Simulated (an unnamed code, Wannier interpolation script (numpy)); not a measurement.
**NbRh: Hall response under strain**

How sensitive is the Hall response of NbRh to the lattice?

Program: the unnamed code. Level of theory: PBE, plane waves, spinors with spin–orbit coupling; Wannier interpolation. Results are calculated unless marked as measured.

## (1) The structure

It takes space group P4/mmm (No. 123, tetragonal). The conventional cell has a = 2.842 Å, b = 2.842 Å, c = 3.809 Å, α = 90.00°, β = 90.00°, γ = 90.00°. Nb has 8 Rh at 2.77 Å and 4 Nb at 2.84 Å nearest. Rh has 8 Nb at 2.77 Å and 4 Rh at 2.84 Å nearest. Farther neighbours are not listed.

The cell is taken from the Crystallography Open Database. 

## (2) The state with spin–orbit coupling, the unnamed code

A spin Hall current needs spin–orbit coupling here, so the states are spinors from the start. The run fixes the density and the energy scale for the windows of the Wannier step. A path through the zone is solved too, as a test for the model.

Input file input.yaml:

```yaml
crystal:
  lattice:
    - [2.842, 0.0, 0.0]
    - [0.0, 2.842, 0.0]
    - [0.0, 0.0, 3.809]
  atoms:
    - { symbol: Nb, position: [0.0, 0.0, 0.0] }
    - { symbol: Rh, position: [0.5, 0.5, 0.5] }
kpoints:
  mp_grid: { grid: [7, 7, 6] }
  band_path:
    path:
      - [0.0, 0.0, 0.0]
      - [0.0, 0.5, 0.0]
      - [0.5, 0.5, 0.0]
      - [0.0, 0.0, 0.0]
      - [0.0, 0.0, 0.5]
      - [0.0, 0.5, 0.5]
    npoints: 15
scf:
  occupations: { method: fermi_dirac, width: 0.05 }
  n_extra_bands: 24
  max_iter: 120
hamiltonian:
  xc: pbe
magnetization:
  noncollinear: true
  spin_orbit: true
output:
  write_bands: true
  eigenvalues: true
checkpoint:
  write: ck
```

Run with:

```sh
$ dft run input.yaml --threads 4 --pin off --max-ram 9216MiB --backend cpu --events-out ev --progress --plain --runs-dir out
```

Numbers of over 12 decimals in the logs are rounded to 6 here.

The program printed:

```text
scf.n_extra_bands = 24 over 30 filled bands (N_el = 30.0): the run solves 54 bands
Engine: dft, x86_64-unknown-linux-gnu
Pseudopotentials: kind: paw_fr
Pseudopotential: Nb, paw_fr, valence charge 13, recommended cutoff 420 eV (normal), Nb.paw#standard-fr
Pseudopotential: Rh, paw_fr, valence charge 17, recommended cutoff 420 eV (normal), Rh.paw#standard-fr
Functional definition: PBE
[...]
k-point 0: bands = [... 26 lower, 19.7023, 19.7023, 20.0317, 20.0317, 21.8746, 21.8746, 24.7551, 24.7551, ... 20 higher]
  k-point 1: bands = [... 26 lower, 19.4027, 19.4027, 20.0499, 20.0499, 21.4349, 21.4349, 24.0629, 24.0629, ... 20 higher]
  k-point 2: bands = [... 26 lower, 18.9932, 18.9932, 20.1275, 20.1275, 20.2062, 20.2062, 22.6316, 22.6316, ... 20 higher]
  k-point 39: bands = [... 26 lower, 18.6182, 18.6182, 19.4541, 19.4541, 21.2999, 21.2999, 23.3710, 23.3710, ... 20 higher]
[key lines of the parts left out:]
SCF converged after 9 iterations
Magnetization: |M| = 0.0000 μB,  M = (+0.0000, +0.0000, +0.0000) μB
Free energy (F): -10958.791311 eV
Fermi energy:    20.684503 eV
```

Wall time 4.1 s (4 threads of AMD EPYC 9R14 (Zen 4), shared host); peak memory 0.57 GiB; 15 s of CPU time.

This step gave:

```yaml
fermi_energy: 20.68 eV
```

The run, held to time reversal, converged; its Fermi energy lies at 20.68 eV on this program's zero.

## (3) Overlaps and projections

The dense sums are done on a tight-binding model made from this coarse mesh. The frozen window covers the Fermi energy, where the model has to be best; the outer window reaches high to give the trial orbitals states to project on.

Trial orbitals: Nb 5s, Nb 5p, Nb 4d, Rh 5s, Rh 5p and Rh 4d (36 spinor functions). The windows are counted from the Fermi energy of the run before: outer to 40.2 eV above it, frozen to 3.0 eV.

input.yaml, the sections that differ from step 2:

```yaml
kpoints:
  mp_grid: { grid: [7, 7, 6] }
checkpoint:
  read: ck
output:
  wannier:
    kmesh: [5, 5, 4]
    projections:
      - { species: Nb, l: s, shell: 5 }
      - { species: Nb, l: p, shell: 5 }
      - { species: Nb, l: d, shell: 4 }
      - { species: Rh, l: s, shell: 5 }
      - { species: Rh, l: p, shell: 5 }
      - { species: Rh, l: d, shell: 4 }
    seedname: w
    disentanglement: { window: [13.45, 60.91], frozen_window: [13.45, 23.68] }
# crystal, scf, hamiltonian, magnetization: as in step 2
```

The program printed:

```text
Nb: the file doesn't list 5p, so it is added from the neutral free atom; the dataset's partial waves leave at most 1.7e-3 of an orbital's norm unspanned inside its sphere
Rh: the file doesn't list 5p, so it is added from the neutral free atom; the dataset's partial waves leave at most 1.1e-4 of an orbital's norm unspanned inside its sphere
[...]
Crystal: 2 atoms, lattice volume = 30.765 Å³
[...]
k-point 0: bands = [... 26 lower, 19.7023, 19.7023, 20.0317, 20.0317, 21.8747, 21.8747, 24.7551, 24.7551, ... 20 higher]
  k-point 1: bands = [... 26 lower, 19.4027, 19.4027, 20.0499, 20.0499, 21.4349, 21.4349, 24.0629, 24.0629, ... 20 higher]
  k-point 2: bands = [... 26 lower, 18.9932, 18.9932, 20.1275, 20.1275, 20.2062, 20.2062, 22.6316, 22.6316, ... 20 higher]
  k-point 39: bands = [... 26 lower, 18.6182, 18.6182, 19.4541, 19.4541, 21.3000, 21.3000, 23.3710, 23.3710, ... 20 higher]
[key lines of the parts left out:]
SCF converged after 3 iterations
Magnetization: |M| = 0.0000 μB,  M = (+0.0000, +0.0000, +0.0000) μB
Free energy (F): -10958.791311 eV
Fermi energy:    20.684506 eV
```

It took 14 s on 4 threads; peak memory 0.91 GiB.

The run wrote the overlaps, projections and energies for the next step.

## (4) Berry-phase sums

The spin Berry curvature peaks sharply where spin–orbit coupling splits states near the Fermi energy, so the sum is repeated on finer meshes, and a temperature smooths the occupation step.

A script picks the subspace from the projections, lowers the spread by a short descent, and takes spin and orbital operators from the orthonormalised projections. Pairs of states closer than 0.02 eV are damped in the spin and orbital sums (the key broadening serves the optics alone). Meshes are rounded to multiples of the Wannier mesh, and the results are averaged over the point group, which imposes its zeros and equalities. The tops of the windows are set anew from the energies on the Wannier mesh. 

Input file berry.in:

```
seed = w
model = projections
fermi_energy = 20.68450
temperature = 300
threads = 4
electrons = 14
meshes = 25 25 20  50 50 40  70 70 56
reduce_mesh = true
outer_window = 13.45 60.02
frozen_window = 13.45 23.68
subspace_iterations = 15
spread_steps = 150
start = atomic
broadening = 0.05
bands_file = bands.tsv
path = 0 0 0  0 0.5 0  0.5 0.5 0  0 0 0  0 0 0.5  0 0.5 0.5
check_window = 1.5
```

Run with:

```sh
$ python berry.py berry.in
```

The program printed:

```text
Wannier interpolation of Berry-phase quantities

 bands 88, functions 36, k-points 100 (5 5 4), neighbours 6
 states in the outer window: 64 to 70; frozen: 16 to 22
 subspace: Omega_I = 33.4434 A^2 after 15 iterations; least singular value of the projections 2.47e-02; spread descent 150 steps; share on the trial orbitals 0.9878
 total spread 42.7727 A^2
   n      centre (A)                     spread (A^2)
   1    0.7311    0.1087    0.0006     1.5111
   2   -0.6215   -0.2577   -0.0001     1.3952
   3    0.0003    0.0004    0.8571     1.3519
   4   -0.0040   -0.0104    0.8578     1.3523
   5   -0.7185    0.1125    0.0002     1.5072
   6    0.6127   -0.3430    0.0002     1.4123
[...]
sums are averaged over 32 operations of the point group (16 with time reversal)
 Fermi level of the model for 14 electrons at 300 K: 20.6971 eV (+13 meV from the typed one)

 bands on the path within 1.5 eV of the Fermi level: miss against the run's own, r.m.s. 20.7 meV, largest 238 meV (859 levels)
 model ready after 19 s

 anomalous Hall conductivity at the Fermi level (S/cm)
   mesh            T = 0: yz          zx          xy    |  T: yz          zx          xy       seconds   points summed
   25   25   20          0.0         0.0         0.0  |         0.0         0.0         0.0       6.0     12500
   50   50   40          0.0         0.0         0.0  |         0.0         0.0         0.0       6.0     12600
   70   70   56          0.0         0.0         0.0  |         0.0         0.0         0.0      13.3     28800
 mesh 25 25 20: spin Hall z:xy x:yz y:zx      51.4      69.1      79.5; orbital    4053.3    4331.1    3376.2; Nernst   0.000   0.000   0.000
 mesh 50 50 40: spin Hall z:xy x:yz y:zx      93.3      38.3      77.8; orbital    4020.3    4319.1    3442.9; Nernst   0.000   0.000   0.000
 mesh 70 70 56: spin Hall z:xy x:yz y:zx     105.0      38.1      64.7; orbital    3944.4    4327.7    3557.2; Nernst   0.000   0.000   0.000
 largest part removed by the averaging on the shifted mesh 25 25 20 (noise of model and mesh): ahc 40, shc 36, ohc 217

 at the Fermi level, T = 300 K: states below 13.999, density of states 1.635 /eV a cell
[...]
plasma energies xx yy zz (eV):    7.643    7.643    7.642
[...]
spin Hall conductivity ((hbar/e) S/cm); rows current, columns field
   x         0.0        0.0        0.0
             0.0        0.0       38.1
             0.0      -64.7        0.0
   y         0.0        0.0      -38.1
             0.0        0.0        0.0
            64.7        0.0        0.0
   z         0.0      105.0        0.0
          -105.0        0.0        0.0
             0.0        0.0        0.0
 orbital (atom-centred) Hall conductivity ((hbar/e) S/cm); rows current, columns field
   x         0.0        0.0        0.0
             0.0        0.0     4327.7
             0.0    -3557.2        0.0
   y         0.0        0.0    -4327.7
             0.0        0.0        0.0
          3557.2        0.0        0.0
   z         0.0     3944.4        0.0
         -3944.4        0.0        0.0
             0.0        0.0        0.0
[...]
done after 45 s
```

Elapsed: 45 s, on 4 threads; peak memory 0.46 GiB; 2.2 min of CPU time.

The model follows the run's bands within 1.5 eV of the Fermi energy to 21 meV r.m.s. and 238 meV at worst, inside the 50 and 400 meV that were set as limits.

On the meshes from coarse to fine the spin Hall component z:xy at 300 K reads 51, 93 and 105 (hbar/e) S/cm. The last step changes it by about 11 %, so the sum is not converged.

T = 300 K, mesh [70, 70, 56]. Spin Hall conductivity against shift of the Fermi energy, zero at the neutral filling; values in (hbar/e) S/cm:

```csv
shift of the Fermi energy (eV),z:xy,x:yz,y:zx
-1.50,-6.3,409,400
-1.40,172,272,337
-1.30,41.8,344,448
-1.20,-52,309,433
-1.10,-86.1,281,451
-1.00,-29,304,475
-0.90,29.1,322,386
-0.80,45,324,324
-0.65,73.4,219,155
-0.55,98.2,122,45.4
-0.45,97.6,62.3,9.5
-0.35,92.5,24.8,13
-0.25,90.7,8.7,4.3
-0.15,106,22.8,35.4
-0.05,94.8,35.1,50.9
0.00,105,38.1,64.7
0.05,48.3,42.5,67.4
0.15,-71.3,21.2,43.5
0.25,-72.3,20,43.2
0.35,-136,16.2,19.5
0.45,-141,7.1,22.9
0.55,-96.6,17.5,55.1
0.65,-82.5,22,63.7
0.80,-52.2,63.2,74.1
0.90,-30.5,77.8,93.9
1.00,34.4,52.1,61.2
1.10,88,-25.1,24.2
1.20,165,-12.9,-10.7
1.30,145,-1.3,3.1
1.40,202,-31,-15.7
1.50,207,-34.9,-22
```

## (5) Self-consistent run, the unnamed code

The cell is changed (volume strain -0.030, counted from the unstrained cell), and the chain is run anew.

The cell differs from the one that the last finished run ended in (a 2.842 → 2.813 Å, b 2.842 → 2.813 Å, c 3.809 → 3.771 Å).

input.yaml, the sections that differ from step 3:

```yaml
crystal:
  lattice:
    - [2.81329097, 0.0, 0.0]
    - [0.0, 2.81329097, 0.0]
    - [0.0, 0.0, 3.77052262]
  atoms:
    - { symbol: Nb, position: [0.0, 0.0, 0.0] }
    - { symbol: Rh, position: [0.5, 0.5, 0.5] }
kpoints:
  mp_grid: { grid: [7, 7, 6] }
  band_path:
    path:
      - [0.0, 0.0, 0.0]
      - [0.0, 0.5, 0.0]
      - [0.5, 0.5, 0.0]
      - [0.0, 0.0, 0.0]
      - [0.0, 0.0, 0.5]
      - [0.0, 0.5, 0.5]
    npoints: 15
output:
  write_bands: true
  eigenvalues: true
checkpoint:
  write: ck
# scf, hamiltonian, magnetization: as in step 3
```

Run with:

```sh
$ dft run input.yaml --threads 4 --pin off --max-ram 9216MiB --backend cpu --events-out ev --progress --plain --runs-dir out
```

The program printed:

```text
[...]
Crystal: 2 atoms, lattice volume = 29.842 Å³
Basis set: ecut = 420 eV, 601 PW (Γ)
Bands: 54, of which v1, the nominal top of the filled ones, is band 30 counted from 1 (29 counted from 0)
Symmetry: 16 space group operations + 16 with time reversal
[...]
k-points: 40 of 294
Projection manifold: j_resolved (fully-relativistic pseudo-atomic orbitals)
[...]
k-point 0: bands = [... 26 lower, 20.4158, 20.4158, 20.7664, 20.7664, 22.6876, 22.6876, 25.6914, 25.6914, ... 20 higher]
  k-point 1: bands = [... 26 lower, 20.0975, 20.0975, 20.7882, 20.7882, 22.2329, 22.2329, 24.9626, 24.9626, ... 20 higher]
  k-point 2: bands = [... 26 lower, 19.6834, 19.6834, 20.8703, 20.8703, 20.9766, 20.9766, 23.4777, 23.4777, ... 20 higher]
  k-point 39: bands = [... 26 lower, 19.2909, 19.2909, 20.1613, 20.1613, 22.0991, 22.0991, 24.2245, 24.2245, ... 20 higher]
[key lines of the parts left out:]
SCF converged after 9 iterations
Magnetization: |M| = 0.0000 μB,  M = (+0.0000, +0.0000, +0.0000) μB
Free energy (F): -10958.722680 eV
Fermi energy:    21.436957 eV
```

It took 4 s on 4 threads; peak memory 0.57 GiB; 15 s of CPU time.

Read from the output:

| Item | Value |
| --- | --- |
| Fermi energy | 21.44 eV |

The run, held to time reversal, converged; its Fermi energy lies at 21.44 eV on this program's zero.

## (6) Overlaps and projections

The Wannier step is made anew for this run.

Trial orbitals: Nb 5s, Nb 5p, Nb 4d, Rh 5s, Rh 5p and Rh 4d (36 spinor functions). The windows are counted from the Fermi energy of the run before: outer to 41.0 eV above it, frozen to 3.0 eV.

input.yaml, the sections that differ from step 5:

```yaml
kpoints:
  mp_grid: { grid: [7, 7, 6] }
checkpoint:
  read: ck
output:
  wannier:
    kmesh: [5, 5, 4]
    projections:
      - { species: Nb, l: s, shell: 5 }
      - { species: Nb, l: p, shell: 5 }
      - { species: Nb, l: d, shell: 4 }
      - { species: Rh, l: s, shell: 5 }
      - { species: Rh, l: p, shell: 5 }
      - { species: Rh, l: d, shell: 4 }
    seedname: w
    disentanglement: { window: [14.09, 62.49], frozen_window: [14.09, 24.44] }
# crystal, scf, hamiltonian, magnetization: as in step 5
```

The program printed:

```text
[...]
Crystal: 2 atoms, lattice volume = 29.842 Å³
Basis set: ecut = 420 eV, 601 PW (Γ)
Bands: 54, of which v1, the nominal top of the filled ones, is band 30 counted from 1 (29 counted from 0)
Symmetry: 16 space group operations + 16 with time reversal
[...]
k-points: 40 of 294
Projection manifold: j_resolved (fully-relativistic pseudo-atomic orbitals)
[...]
k-point 0: bands = [... 26 lower, 20.4158, 20.4158, 20.7664, 20.7664, 22.6876, 22.6876, 25.6914, 25.6914, ... 20 higher]
  k-point 1: bands = [... 26 lower, 20.0975, 20.0975, 20.7882, 20.7882, 22.2329, 22.2329, 24.9626, 24.9626, ... 20 higher]
  k-point 2: bands = [... 26 lower, 19.6834, 19.6834, 20.8703, 20.8703, 20.9766, 20.9766, 23.4777, 23.4777, ... 20 higher]
  k-point 39: bands = [... 26 lower, 19.2909, 19.2909, 20.1613, 20.1613, 22.0991, 22.0991, 24.2245, 24.2245, ... 20 higher]
[key lines of the parts left out:]
SCF converged after 3 iterations
Magnetization: |M| = 0.0000 μB,  M = (+0.0000, +0.0000, +0.0000) μB
Free energy (F): -10958.722680 eV
Fermi energy:    21.436958 eV
```

Run time: 14 s. Hardware: 4 threads; peak memory 0.89 GiB.

The run wrote the overlaps, projections and energies for the next step.

## (7) Interpolation on dense meshes

The script again builds its own model from the overlaps and sums it.

Input file berry.in:

```
seed = w
model = projections
fermi_energy = 21.43696
temperature = 300
threads = 4
electrons = 14
meshes = 20 20 16  40 40 32  60 60 48
reduce_mesh = true
outer_window = 14.09 61.63
frozen_window = 14.09 24.44
subspace_iterations = 15
spread_steps = 150
start = atomic
l_leaves_out = 2 5  # p shells of the metals
broadening = 0.1
bands_file = bands.tsv
path = 0 0 0  0 0.5 0  0.5 0.5 0  0 0 0  0 0 0.5  0 0.5 0.5
check_window = 1.5
```

Run with:

```sh
$ python berry.py berry.in
```

The program printed:

```text
Wannier interpolation of Berry-phase quantities

 bands 88, functions 36, k-points 100 (5 5 4), neighbours 6
 states in the outer window: 64 to 70; frozen: 16 to 22
 subspace: Omega_I = 33.1882 A^2 after 15 iterations; least singular value of the projections 2.27e-02; spread descent 58 steps; share on the trial orbitals 0.9872
 total spread 53.4849 A^2
   n      centre (A)                     spread (A^2)
   1   -0.0010    0.0014   -0.0006     1.8438
   2    0.0005    0.0001    0.0000     1.8438
   3    0.0000    0.0000    0.0028     2.4886
   4    0.0000    0.0000   -0.0001     2.4886
   5    0.0013    0.0000    0.0000     2.5090
   6   -0.0006    0.0000    0.0000     2.5090
[...]
sums are averaged over 32 operations of the point group (16 with time reversal)
 Fermi level of the model for 14 electrons at 300 K: 21.4647 eV (+28 meV from the typed one)

 bands on the path within 1.5 eV of the Fermi level: miss against the run's own, r.m.s. 24.7 meV, largest 104 meV (802 levels)
 model ready after 10 s

 anomalous Hall conductivity at the Fermi level (S/cm)
   mesh            T = 0: yz          zx          xy    |  T: yz          zx          xy       seconds   points summed
   20   20   16          0.0         0.0         0.0  |         0.0         0.0         0.0       3.1      6400
   40   40   32          0.0         0.0         0.0  |         0.0         0.0         0.0       3.6      7500
   60   60   48          0.0         0.0         0.0  |         0.0         0.0         0.0       9.1     19600
 mesh 20 20 16: spin Hall z:xy x:yz y:zx     458.1      78.3      51.2; orbital    3976.6    3671.9    2725.5; Nernst   0.000   0.000   0.000
 mesh 40 40 32: spin Hall z:xy x:yz y:zx     343.8      82.8      65.0; orbital    4064.2    3681.5    2568.5; Nernst   0.000   0.000   0.000
 mesh 60 60 48: spin Hall z:xy x:yz y:zx      21.9      56.5      21.8; orbital    3955.5    3680.0    2666.4; Nernst   0.000   0.000   0.000
 largest part removed by the averaging on the shifted mesh 20 20 16 (noise of model and mesh): ahc 0, shc 52, ohc 240

 at the Fermi level, T = 300 K: states below 14.002, density of states 1.555 /eV a cell
[...]
plasma energies xx yy zz (eV):    7.810    7.810    7.799
[...]
spin Hall conductivity ((hbar/e) S/cm); rows current, columns field
   x         0.0        0.0        0.0
             0.0        0.0       56.5
             0.0      -21.8        0.0
   y         0.0        0.0      -56.5
             0.0        0.0        0.0
            21.8        0.0        0.0
   z         0.0       21.9        0.0
           -21.9        0.0        0.0
             0.0        0.0        0.0
 orbital (atom-centred) Hall conductivity ((hbar/e) S/cm); rows current, columns field
   x         0.0        0.0        0.0
             0.0        0.0     3680.0
             0.0    -2666.4        0.0
   y         0.0        0.0    -3680.0
             0.0        0.0        0.0
          2666.4        0.0        0.0
   z         0.0     3955.5        0.0
         -3955.5        0.0        0.0
             0.0        0.0        0.0
[...]
done after 26 s
```

Elapsed: 26 s, on 4 threads; peak memory 0.43 GiB; 79 s of CPU time.

Counting electrons on the dense mesh moves the Fermi energy by +28 meV from the typed one; the mesh and smearing of the self-consistent run and the miss of the model all enter. All sums of the script use the moved value.

The model follows the run's bands within 1.5 eV of the Fermi energy to 25 meV r.m.s. and 104 meV at worst, inside the 50 and 400 meV that were set as limits.

On the meshes from coarse to fine the spin Hall component z:xy at 300 K reads 458, 344 and 22 (hbar/e) S/cm. The value is small, and the last step changes it by about 322.

[end of part 1 of 2]

[Logs and program files are shortened in this print: banners, set-up blocks, solver, clock and traceback lines can be left out without a mark of their own.]

[Logs are printed without paths, hosts, clocks, repeated set-up lines and the standing remarks that a program may print on its own settings, such as how far it seeks lower states.]

[Hosts, paths, dates, database ids (printed as entryN), source tags and the programs' standing remarks are cut or masked in the printed files.]

[Where a cell is said to come from a database of computed structures, the database is the Materials Project.]

[Lattice constants of own cells that a recipe calls measured were typed without a cited source.]
